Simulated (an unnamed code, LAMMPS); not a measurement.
# Molecular dynamics of glassy 67SiO2-33BaO (mol %) (131 atoms)

Aim: follow glassy 67SiO2-33BaO (mol %) (131 atoms) for a short time with forces from DFT, then look at structure and electrons in the last frame.

Program: the unnamed code. Level of theory: Kohn-Sham DFT, LDA, PAW (set soft_2), plane waves. Results are calculated unless marked as measured.

## (1) Set-up

The cell holds 131 atoms: 33 Si, 16 Ba and 82 O. Its edges and angles: a = 12.713 Å, b = 12.713 Å, c = 12.713 Å, α = 90.0°, β = 90.0°, γ = 90.0°. 131 atoms (33 Si, 16 Ba, 82 O) placed at random at 3.48 g/cm³, melted at 4000 K for 10 ps at fixed volume with the Morse and Coulomb pair potential with partial charges (Pedone, Malavasi, Menziani, Cormack and Segre, J. Phys. Chem. B 110, 11780 (2006)). Quenched from 4000 K to 300 K at 50 K/ps and fixed volume, held 10 ps at zero pressure, then minimised at fixed cell.

Limits known from the start: The quench rate of 50 K/ps far exceeds what a furnace or splat quench reaches, so expect more defects and frozen-in strain than in a real sample. The starting topology of bonds comes from the classical model. Only the Γ point is sampled, in a cell whose shortest periodic width is 13 Å. The levels lack spin–orbit coupling, which is large for the heavy elements here.

## (2) The classical run that made the cell

A classical potential makes the cell.

This step: classical MD, Morse and Coulomb pair potential with partial charges (Pedone, Malavasi, Menziani, Cormack and Segre, J. Phys. Chem. B 110, 11780 (2006)) (LAMMPS 22 Jul 2025 - Update 4).

The input, in.lmp:

```
# melt-quench of Si33Ba16O82
units metal
atom_style charge
boundary p p p
region box block 0 12.8409 0 12.8409 0 12.8409
create_box 3 box
mass 1 28.0850   # Si
mass 2 137.3270   # Ba
mass 3 15.9990   # O
create_atoms 1 random 33 641590 NULL overlap 1.5 maxtry 2000
create_atoms 2 random 16 641597 NULL overlap 1.5 maxtry 2000
create_atoms 3 random 82 641604 NULL overlap 1.5 maxtry 2000
pair_style hybrid/overlay pedone 5.5 coul/long 8.0
pair_coeff * * coul/long
pair_coeff 1 3 pedone 0.340554 2.006700 2.100000 1   # Si-O
pair_coeff 2 3 pedone 0.065011 1.547596 3.393410 5   # Ba-O
pair_coeff 3 3 pedone 0.042395 1.379316 3.618701 22   # O-O
set type 1 charge 2.4
set type 2 charge 1.2
set type 3 charge -1.2
kspace_style pppm 1.0e-4
neigh_modify delay 0 every 1 check yes
thermo_style custom step time temp pe press density
thermo_modify norm yes
timestep 0.002
thermo 100
min_style cg
minimize 1e-4 1e-4 200 2000
reset_timestep 0
velocity all create 4000 641591 mom yes dist gaussian
fix lim all nve/limit 0.05
fix lan all langevin 4000 4000 0.2 641592 zero yes
thermo 500
run 1000 post no
# [... 10 lines left out ...]
thermo 1666
fix md all npt temp 300 300 0.2 iso 0 0 2
run 5000 post no
unfix md
thermo 100
min_style cg
minimize 0 1e-3 2000 20000
write_dump all custom glass.dump id type xs ys zs modify sort id
```

Started as:

```console
> lmp -in in.lmp -log none -nocite
```

The program printed:

```text
LAMMPS (22 Jul 2025 - Update 4)
Created orthogonal box = (0 0 0) to (12.8409 12.8409 12.8409)
Created 33 atoms
Created 16 atoms
Created 82 atoms
PPPM initialization ...
  G vector (1/distance) = 0.38780377
  grid = 15 15 15
  estimated relative force accuracy = 4.1501176e-05
   Step          Time           Temp          PotEng         Press         Density
         0   0              0             -1.3545667      554877.94      3.4789629
        96   0.192          0             -14.891485      2994.0557      3.4789629
Minimization stats:
  Stopping criterion = energy tolerance
  Energy initial, next-to-last, final =
     -1.35456670500672  -14.8901980627158  -14.8914852872263
  Force two-norm initial, final = 337.32732 2.9290077
  Iterations, force evaluations = 96 120
   Step          Time           Temp          PotEng         Press         Density
[... 12 lines left out ...]
[... 1 line left out ...]
   Step          Time           Temp          PotEng         Press         Density
[... 12 lines left out ...]
   Step          Time           Temp          PotEng         Press         Density
[... 3 lines left out ...]
     46648   93.296         262.78348     -15.011905      6911.9847      3.6043202
     48000   96             272.56001     -15.013205     -121.91354      3.5847063
   Step          Time           Temp          PotEng         Press         Density
     48000   96             272.56001     -15.013205     -121.90537      3.5847063
     48023   96.046         272.56001     -15.051647     -1420.7319      3.5847063
Minimization stats:
  Stopping criterion = linesearch alpha is zero
  Energy initial, next-to-last, final =
     -15.0132047558433   -15.051647415224   -15.051647415224
  Force two-norm initial, final = 15.768379 0.50213829
  Iterations, force evaluations = 23 79
```

## (3) Dynamics at 900 K

A Langevin thermostat couples each atom to a heat bath, at the price of damped dynamics. The time step is 1.0 fs.

The input, input.yaml:

```yaml
crystal:
  lattice:
    - [12.71338, 0.0, 0.0]
    - [0.0, 12.71338, 0.0]
    - [0.0, 0.0, 12.71338]
  atoms:
    - { symbol: Si, position: [0.67203, 0.29873, 0.71087] }
    - { symbol: Si, position: [0.19271, 0.08804, 0.99375] }
    - { symbol: Si, position: [0.4733, 0.22008, 0.56967] }
    - { symbol: Si, position: [0.85672, 0.83238, 0.35186] }
    - { symbol: Si, position: [0.48032, 0.10079, 0.97141] }
    - { symbol: Si, position: [0.78712, 0.45154, 0.46458] }
    - { symbol: Si, position: [0.45631, 0.85217, 0.48543] }
    - { symbol: Si, position: [0.0203, 0.9409, 0.10388] }
    - { symbol: Si, position: [0.66278, 0.52421, 0.81867] }
    - { symbol: Si, position: [0.01571, 0.37406, 0.76419] }
    - { symbol: Si, position: [0.22397, 0.50856, 0.79119] }
    - { symbol: Si, position: [0.65709, 0.08279, 0.81192] }
    - { symbol: Si, position: [0.47495, 0.00651, 0.67938] }
    - { symbol: Si, position: [0.85571, 0.22145, 0.16692] }
    - { symbol: Si, position: [0.96245, 0.55623, 0.59784] }
    - { symbol: Si, position: [0.72014, 0.75892, 0.80053] }
    - { symbol: Si, position: [0.09593, 0.93666, 0.67581] }
    - { symbol: Si, position: [0.08406, 0.53689, 0.23842] }
    - { symbol: Si, position: [0.93157, 0.05404, 0.31371] }
    - { symbol: Si, position: [0.56586, 0.28558, 0.12373] }
    - { symbol: Si, position: [0.8407, 0.46664, 0.22569] }
    - { symbol: Si, position: [0.40528, 0.61793, 0.44832] }
    - { symbol: Si, position: [0.14206, 0.13476, 0.4202] }
    - { symbol: Si, position: [0.43101, 0.92213, 0.13891] }
    - { symbol: Si, position: [0.81932, 0.22577, 0.53727] }
    - { symbol: Si, position: [0.96111, 0.74389, 0.76845] }
    - { symbol: Si, position: [0.20258, 0.37819, 0.38775] }
    - { symbol: Si, position: [0.08488, 0.78306, 0.27191] }
    - { symbol: Si, position: [0.29508, 0.928, 0.82572] }
    - { symbol: Si, position: [0.66792, 0.49857, 0.05742] }
    - { symbol: Si, position: [0.32174, 0.42447, 0.58325] }
    - { symbol: Si, position: [0.03615, 0.16102, 0.62894] }
    [... 93 atom lines left out ...]
    - { symbol: O, position: [0.35403, 0.89076, 0.41953] }
    - { symbol: O, position: [0.67086, 0.45301, 0.50325] }
    - { symbol: O, position: [0.97064, 0.21601, 0.11862] }
    - { symbol: O, position: [0.407, 0.96538, 0.77652] }
    - { symbol: O, position: [0.12968, 0.16454, 0.91622] }
    - { symbol: O, position: [0.65848, 0.21075, 0.80345] }
kpoints:
  mp_grid: { grid: [1, 1, 1] }
hamiltonian:
  xc: lda
scf:
  occupations: { method: fermi_dirac, width: 0.078 }
output:
  forces: true
  stress: true
md:
  timestep: 1.0
  n_steps: 87
  ensemble: nvt_langevin
  temperature: 900
  initial_velocities: maxwell_boltzmann
  seed: 43
```

Started as:

```console
> dft run input.yaml --threads 4 --pin off --max-ram 8192MiB --backend cpu --events-out ev --progress --plain --runs-dir out
```

The program printed:

```text
Warning: md: disabling space-group detection — thermal motion breaks the input geometry's symmetry, so no spatial operation reduces the k-mesh or symmetrises the density; time reversal is kept, so that k and −k are solved as one point where they differ and the mesh holds both, and exact exchange and, on two spinor components, a DFT+U term hold to it where the run has them: [...]
Warning: output.stress: scf.convergence.dr2_threshold = 1e-7 eV (the SCF's general default) is looser than the 1.08e-8 eV advised for a printed stress (1e-10 eV for each atom of the cell: 131, of which 108 are counted). What an SCF threshold leaves in a stress goes as its square root, and in the free energy as the threshold itself, and one threshold admits the most on a small cell: [...]
Engine: dft, x86_64-unknown-linux-gnu
Pseudopotentials: kind: paw
Pseudopotential: Si, paw, valence charge 4, recommended cutoff 420 eV (normal), Si.paw
Pseudopotential: Ba, paw, valence charge 10, recommended cutoff 420 eV (normal), Ba.paw
Pseudopotential: O, paw, valence charge 6, recommended cutoff 420 eV (normal), O.paw
[... 3 lines on functional and potentials left out ...]
Crystal: 131 atoms, lattice volume = 2054.864 Å³
Basis set: ecut = 420 eV, 40243 PW (Γ)
Bands: 523, of which v1, the nominal top of the filled ones, is band 392 counted from 1 (391 counted from 0)
Symmetry: 1 space group operations
k-points: 1
[... 10 lines on functional and potentials left out ...]
Initial density: superposition of atomic densities (neutral atoms: chi_scale 0, normalization atom), corrected by the library's trained network
Initial wavefunctions: pseudopotential atomic-orbital guess
Functional: x = slater, c = lda
SCF iter   1: F=—  HF=-158255.550086 eV  |F-HF|=—  |Δ(HF+E_count)|=         —  Δρ=1.27e-2  dr2=3.12e0  ethr=1.77e-3  ⟨swp⟩=7.0  Hψ=2661  notcnv=0  defer=82
preconditioner: auto → Resta (q_TF=auto, 2.324 Å⁻¹)  ε∞=3.5  [insulator: Δε(μ)=2.576 eV  Ē_g=14.135 eV  σ=0.078 eV  W_gap=1.00  n_scr=460 (ndim 8)  ℏωp=22.5 eV  f_vac=0.114  D(μ)=0.00/eV (n_scr^D=0)  ε∞_Penn≈3.5]
SCF iter   2: F=—  HF=-158254.720342 eV  |F-HF|=—  |Δ(HF+E_count)|=   8.30e-1  Δρ=3.90e-3  dr2=1.53e-1  ethr=3.99e-4  ⟨swp⟩=2.0  Hψ=935  notcnv=0  defer=121
SCF iter   3: F=—  HF=-158254.683402 eV  |F-HF|=—  |Δ(HF+E_count)|=   3.69e-2  Δρ=1.64e-3  dr2=4.88e-2  ethr=1.96e-5  ⟨swp⟩=2.0  Hψ=728  notcnv=0  defer=121
SCF iter   4: F=—  HF=-158254.676632 eV  |F-HF|=—  |Δ(HF+E_count)|=   6.77e-3  Δρ=1.16e-3  dr2=2.58e-2  ethr=6.22e-6  ⟨swp⟩=2.0  Hψ=724  notcnv=0  defer=121
SCF iter   5: F=—  HF=-158254.670142 eV  |F-HF|=—  |Δ(HF+E_count)|=   6.49e-3  Δρ=2.32e-4  dr2=1.73e-3  ethr=3.29e-6  ⟨swp⟩=2.0  Hψ=705  notcnv=0  defer=121
SCF iter   6: F=—  HF=-158254.670027 eV  |F-HF|=—  |Δ(HF+E_count)|=   1.15e-4  Δρ=1.18e-4  dr2=2.63e-4  ethr=2.21e-7  ⟨swp⟩=2.0  Hψ=729  notcnv=0  defer=121
SCF iter   7: F=—  HF=-158254.670009 eV  |F-HF|=—  |Δ(HF+E_count)|=   1.79e-5  Δρ=2.52e-5  dr2=1.44e-5  ethr=3.35e-8  ⟨swp⟩=2.0  Hψ=728  notcnv=0  defer=121
SCF iter   8: F=—  HF=-158254.670377 eV  |F-HF|=—  |Δ(HF+E_count)|=   3.68e-4  Δρ=1.05e-5  dr2=2.42e-6  ethr=1.84e-9  ⟨swp⟩=2.0  Hψ=847  notcnv=0  defer=121
SCF iter   9: F=—  HF=-158254.670377 eV  |F-HF|=—  |Δ(HF+E_count)|=   5.68e-7  Δρ=5.50e-6  dr2=5.83e-7  ethr=3.09e-10  ⟨swp⟩=2.0  Hψ=776  notcnv=0  defer=121
SCF iter  10: F=-158254.670378 eV  HF=-158254.670378 eV  |F-HF|=1.20e-8  |Δ(HF+E_count)|=   5.22e-8  Δρ=1.29e-6  dr2=5.14e-8  ethr=1.28e-11  ⟨swp⟩=3.0  Hψ=1710  notcnv=0
SCF 1 converged in 10 iterations: F = -158254.670378 eV  dr2 = 5.14e-8
  greatest PAW one-centre occupation: 0.955 electrons in one spin orbital (limit 2), on the Ba atom at site 40 (counted from 0), in its partial waves of l = 0
md step     0: t =     0.00 fs  T =   893.1 K  F+E_penalty+E_count = -158254.67037755 eV  E_kin = 15.123420 eV  P_inst = -1.1919 GPa  (10 SCF iters)
[... from here on, the SCF cycles and remarks between the steps are left out ...]
md step     1: t =     1.00 fs  T =   892.8 K  F+E_penalty+E_count = -158254.59476595 eV  E_kin = 15.118057 eV  P_inst = -1.2719 GPa  (9 SCF iters)
md step     2: t =     2.00 fs  T =   871.5 K  F+E_penalty+E_count = -158254.27876698 eV  E_kin = 14.757679 eV  P_inst = -1.4008 GPa  (9 SCF iters)
md step     3: t =     3.00 fs  T =   838.7 K  F+E_penalty+E_count = -158253.77130575 eV  E_kin = 14.201606 eV  P_inst = -1.5661 GPa  (9 SCF iters)
md step     4: t =     4.00 fs  T =   819.6 K  F+E_penalty+E_count = -158253.13296030 eV  E_kin = 13.878066 eV  P_inst = -1.7459 GPa  (9 SCF iters)
md step     5: t =     5.00 fs  T =   769.4 K  F+E_penalty+E_count = -158252.44256082 eV  E_kin = 13.027833 eV  P_inst = -1.9872 GPa  (7 SCF iters)
md step     6: t =     6.00 fs  T =   748.1 K  F+E_penalty+E_count = -158251.80650484 eV  E_kin = 12.668289 eV  P_inst = -2.2407 GPa  (7 SCF iters)
md step     7: t =     7.00 fs  T =   732.4 K  F+E_penalty+E_count = -158251.30283009 eV  E_kin = 12.401975 eV  P_inst = -2.5336 GPa  (7 SCF iters)
md step     8: t =     8.00 fs  T =   724.5 K  F+E_penalty+E_count = -158250.94893027 eV  E_kin = 12.267908 eV  P_inst = -2.8642 GPa  (7 SCF iters)
md step     9: t =     9.00 fs  T =   707.7 K  F+E_penalty+E_count = -158250.74380933 eV  E_kin = 11.982711 eV  P_inst = -3.2433 GPa  (7 SCF iters)
md step    10: t =    10.00 fs  T =   713.0 K  F+E_penalty+E_count = -158250.69455267 eV  E_kin = 12.073492 eV  P_inst = -3.6419 GPa  (8 SCF iters)
md step    11: t =    11.00 fs  T =   731.7 K  F+E_penalty+E_count = -158250.76228950 eV  E_kin = 12.389905 eV  P_inst = -4.0515 GPa  (6 SCF iters)
md step    12: t =    12.00 fs  T =   746.6 K  F+E_penalty+E_count = -158250.87560536 eV  E_kin = 12.641810 eV  P_inst = -4.4639 GPa  (7 SCF iters)
md step    13: t =    13.00 fs  T =   751.3 K  F+E_penalty+E_count = -158250.98773017 eV  E_kin = 12.722074 eV  P_inst = -4.8686 GPa  (7 SCF iters)
md step    14: t =    14.00 fs  T =   780.8 K  F+E_penalty+E_count = -158251.07197653 eV  E_kin = 13.220717 eV  P_inst = -5.2263 GPa  (7 SCF iters)
md step    15: t =    15.00 fs  T =   770.4 K  F+E_penalty+E_count = -158251.08320864 eV  E_kin = 13.045114 eV  P_inst = -5.5937 GPa  (6 SCF iters)
md step    16: t =    16.00 fs  T =   779.8 K  F+E_penalty+E_count = -158251.01553151 eV  E_kin = 13.204841 eV  P_inst = -5.9066 GPa  (7 SCF iters)
md step    17: t =    17.00 fs  T =   788.2 K  F+E_penalty+E_count = -158250.88877411 eV  E_kin = 13.347104 eV  P_inst = -6.1711 GPa  (7 SCF iters)
md step    18: t =    18.00 fs  T =   791.4 K  F+E_penalty+E_count = -158250.70849705 eV  E_kin = 13.401493 eV  P_inst = -6.3936 GPa  (7 SCF iters)
md step    19: t =    19.00 fs  T =   779.2 K  F+E_penalty+E_count = -158250.48400725 eV  E_kin = 13.193923 eV  P_inst = -6.5849 GPa  (7 SCF iters)
md step    20: t =    20.00 fs  T =   769.1 K  F+E_penalty+E_count = -158250.22527319 eV  E_kin = 13.023321 eV  P_inst = -6.7289 GPa  (9 SCF iters)
md step    21: t =    21.00 fs  T =   743.0 K  F+E_penalty+E_count = -158249.93285337 eV  E_kin = 12.581586 eV  P_inst = -6.8435 GPa  (6 SCF iters)
md step    22: t =    22.00 fs  T =   724.9 K  F+E_penalty+E_count = -158249.61082870 eV  E_kin = 12.274117 eV  P_inst = -6.9112 GPa  (6 SCF iters)
md step    23: t =    23.00 fs  T =   711.6 K  F+E_penalty+E_count = -158249.28665881 eV  E_kin = 12.049662 eV  P_inst = -6.9475 GPa  (7 SCF iters)
[...]
md step    80: t =    80.00 fs  T =   824.8 K  F+E_penalty+E_count = -158247.83286167 eV  E_kin = 13.966388 eV  P_inst = -3.0181 GPa  (9 SCF iters)
md step    81: t =    81.00 fs  T =   815.1 K  F+E_penalty+E_count = -158247.81728057 eV  E_kin = 13.802210 eV  P_inst = -3.0978 GPa  (7 SCF iters)
md step    82: t =    82.00 fs  T =   814.4 K  F+E_penalty+E_count = -158247.73746656 eV  E_kin = 13.789520 eV  P_inst = -3.1413 GPa  (6 SCF iters)
md step    83: t =    83.00 fs  T =   814.5 K  F+E_penalty+E_count = -158247.60523401 eV  E_kin = 13.792770 eV  P_inst = -3.1506 GPa  (7 SCF iters)
md step    84: t =    84.00 fs  T =   809.5 K  F+E_penalty+E_count = -158247.42449508 eV  E_kin = 13.707691 eV  P_inst = -3.1424 GPa  (7 SCF iters)
md step    85: t =    85.00 fs  T =   793.9 K  F+E_penalty+E_count = -158247.23291261 eV  E_kin = 13.443595 eV  P_inst = -3.1381 GPa  (7 SCF iters)
md step    86: t =    86.00 fs  T =   780.2 K  F+E_penalty+E_count = -158247.08663483 eV  E_kin = 13.211175 eV  P_inst = -3.1373 GPa  (7 SCF iters)
md step    87: t =    87.00 fs  T =   773.4 K  F+E_penalty+E_count = -158247.01385414 eV  E_kin = 13.096810 eV  P_inst = -3.1481 GPa  (9 SCF iters)
SCF converged after 9 iterations
Free energy (F): -158247.013854 eV
Harris-Foulkes:  -158247.013854 eV  (|F-HF|=1.40e-8)
Internal energy: -158247.013854 eV  (E = F + TS)
E sigma→0 (E₀):  -158247.013854 eV
Entropy (-TS):   -0.000000 eV (-0.000 meV/atom)
Fermi energy:    6.244879 eV
--- Per-component energies (eV) ---
  E_band       = -3033.959404
  E_kinetic    = 18661.353379
  E_local      = -46895.576795  (includes V_loc(G=0)·N_el)
  E_nonlocal   = 5889.022671
  E_hartree    = 17278.524530
  E_xc         = -10476.136264
  E_vxc        = -11445.484033  (∫ρ·V_xc dr)
  E_paw        = -109090.753546  (= ΣΔE_a)
  E_vpaw       = -3800.527501  (= ΣTr[D̂ρ^β])
  E_aug_tail   = 0.210614  (compensation charges beyond the density's cutoff)
  E_ewald      = -33628.909168
  E_core_change = 15.250725  (= ΣΔE_core)
  E_smearing   = -0.000000  (= −TS)
  E_closure    = -0.000000  (closes the sum)
  Σ components = -158247.013854   (vs F -158247.013854, Δ=0.00e0)
--- Forces (eV/Å), atoms counted from 1 ---
  atom   1  Si     0.87663675    -0.37501192    -0.85920637
  atom   2  Si    -1.27127530     0.75954965    -0.43048069
  atom   3  Si     0.46639320     2.76937287    -2.80593505
  atom   4  Si    -0.04201659    -2.08412991     0.80892561
  atom   5  Si     1.32795167     2.82756854    -1.34047549
  atom   6  Si     0.30326276    -2.03021556     0.88542175
  atom   7  Si     2.16340516     0.13167392     0.33557349
  atom   8  Si    -1.75193663     0.76449996     0.39359622
  atom   9  Si     4.19836839    -0.96622198    -0.28532578
  atom  10  Si     1.75005725    -1.99104604     4.58128924
  atom  11  Si     1.26214268    -4.95541020     0.42385726
  atom  12  Si     0.42844426    -4.82843214     2.26451941
  atom  13  Si     0.38431618    -2.61097887     0.08079385
  atom  14  Si    -2.46082710     0.70938949    -0.17054840
[...]
atom 130  O      0.35224454    -0.47731744     0.42994569
  atom 131  O     -0.13094189     4.93134299    -0.03202595
  max |Σ_I F_I| component: 1.17e-4 eV/Å
--- Stress (GPa, compression-positive) ---
       -2.385392      -0.741534      -0.125173
       -0.741534      -4.956893       0.821291
       -0.125173       0.821291      -4.144445
  P = ⅓ Tr σ = -3.8289 GPa (-38.289 kbar)
--- MD trajectory: 87 steps, t = 0.0 → 87.0 fs ---
  final state: T = 773.4 K   F+E_penalty+E_count = -158247.01385414 eV   E_kin = 13.096810 eV
```

The job ended after 23 min (4 threads of Intel Xeon Platinum 8259CL at 2.50GHz (Skylake/Cascade Lake), shared host; peak memory 3.2 GiB).

The program notes that the SCF threshold is loose for the stress and it switched symmetry off.

The trajectory, sampled:

| time (fs) | T (K) | potential (meV/atom) |
| --- | --- | --- |
| 0.0 | 893 | 0.0 |
| 6.0 | 748 | 21.9 |
| 12.0 | 747 | 29.0 |
| 17.0 | 788 | 28.9 |
| 23.0 | 712 | 41.1 |
| 29.0 | 723 | 49.1 |
| 35.0 | 770 | 49.8 |
| 41.0 | 748 | 47.5 |
| 46.0 | 824 | 43.8 |
| 52.0 | 818 | 44.4 |
| 58.0 | 762 | 51.8 |
| 64.0 | 798 | 50.6 |
| 70.0 | 791 | 53.8 |
| 75.0 | 754 | 55.0 |
| 81.0 | 815 | 52.3 |
| 87.0 | 773 | 58.4 |

Mean square displacement from the first frame to the last: Si 0.049 Å², Ba 0.086 Å², O 0.12 Å².

The mean square displacement by time lag:

| time lag (fs) | Ba (Å²) | O (Å²) | Si (Å²) |
| --- | --- | --- | --- |
| 1.0 | 1.8e-5 | 1.1e-4 | 6.9e-5 |
| 2.0 | 7.3e-5 | 4.5e-4 | 2.7e-4 |
| 4.0 | 2.9e-4 | 0.00176 | 0.00107 |
| 6.0 | 6.5e-4 | 0.00384 | 0.00232 |
| 8.0 | 0.00114 | 0.00659 | 0.00396 |
| 9.0 | 0.00144 | 0.00817 | 0.00489 |
| 11.0 | 0.00214 | 0.0117 | 0.00692 |
| 13.0 | 0.00297 | 0.0155 | 0.00911 |
| 15.0 | 0.00393 | 0.0195 | 0.0114 |
| 17.0 | 0.00502 | 0.0236 | 0.0136 |
| 18.0 | 0.00560 | 0.0257 | 0.0147 |
| 20.0 | 0.00686 | 0.0298 | 0.0168 |
| 22.0 | 0.00824 | 0.0339 | 0.0187 |
| 24.0 | 0.00974 | 0.0379 | 0.0204 |
| 26.0 | 0.0113 | 0.0418 | 0.0219 |
| 27.0 | 0.0122 | 0.0438 | 0.0226 |
| 29.0 | 0.0139 | 0.0476 | 0.0239 |
| 31.0 | 0.0158 | 0.0514 | 0.0250 |
| 33.0 | 0.0177 | 0.0552 | 0.0260 |
| 35.0 | 0.0198 | 0.0589 | 0.0269 |
| 36.0 | 0.0208 | 0.0607 | 0.0273 |
| 38.0 | 0.0229 | 0.0642 | 0.0281 |
| 40.0 | 0.0252 | 0.0677 | 0.0289 |
| 42.0 | 0.0274 | 0.0711 | 0.0296 |
| 44.0 | 0.0298 | 0.0742 | 0.0303 |

Over the second half of 87 fs the temperature averages 791 K with swings of 24 K r.m.s. From first frame to last O has the largest mean square displacement, 0.12 Å² at the end; the farthest move is 0.69 Å. The count of bonds goes from 237 in the first frame to 229 in the last, by one set of cutoffs: 15 pairs passed out of them and 7 came within. The run spans 0.09 ps, too short for its means to be equilibrium values.

(Part 1 of 2 ends here.)

[Logs are printed without paths, hosts, clocks, repeated set-up lines and the standing remarks that a program may print on its own settings, such as how far it seeks lower states.]

[Hosts, paths, dates, database ids (printed as entryN), source tags and the programs' standing remarks are cut or masked in the printed files.]
